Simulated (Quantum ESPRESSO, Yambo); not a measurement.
Planning a run of Quantum ESPRESSO 7.5 on MgF2 (Sellaite). The input:

```
&control
  calculation = 'nscf'
  prefix = 'x'
  outdir = 'o'
  pseudo_dir = 'pseudo'
/
&system
  ibrav = 0
  nat = 6
  ntyp = 2
  ecutwfc = 76.0
  nbnd = 296
  force_symmorphic = .true.
/
&electrons
  conv_thr = 1e-9
  electron_maxstep = 80
  diago_full_acc = .true.
  diago_thr_init = 5e-6
/
ATOMIC_SPECIES
  Mg 24.305 Mg.upf
  F 18.998 F.upf
CELL_PARAMETERS angstrom
  4.6250000000 0.0000000000 0.0000000000
  0.0000000000 4.6250000000 0.0000000000
  0.0000000000 0.0000000000 3.0520000000
ATOMIC_POSITIONS crystal
  Mg 0.0000000000 0.0000000000 0.0000000000
  Mg 0.5000000000 0.5000000000 0.5000000000
  F 0.3030000000 0.3030000000 0.0000000000
  F 0.1970000000 0.8030000000 0.5000000000
  F 0.6970000000 0.6970000000 0.0000000000
  F 0.8030000000 0.1970000000 0.5000000000
K_POINTS automatic
  4 4 4 0 0 0
```

```sh
OMP_NUM_THREADS=1 mpirun -n 4 pw.x -nk 4 -in pw.in > pw.out
```

How long will it take on 4 MPI ranks of Arm Neoverse V1, shared host, and how much memory?

It took 1.7 min; on shared hardware allow 50 s to 3.3 min. Peak host memory was 0.72 GiB.

[Paths, hosts, dates, memory and timing lines, banners, echoed tables and standing remarks are left out of the program output.]

[Logs are printed without paths, hosts, clocks, repeated set-up lines and the standing remarks that a program may print on its own settings, such as how far it seeks lower states.]

[Runs of the session that timed out or met a known fault of the program may be left out.]

[Hosts, paths, dates, database ids (printed as entryN), source tags and the programs' standing remarks are cut or masked in the printed files.]
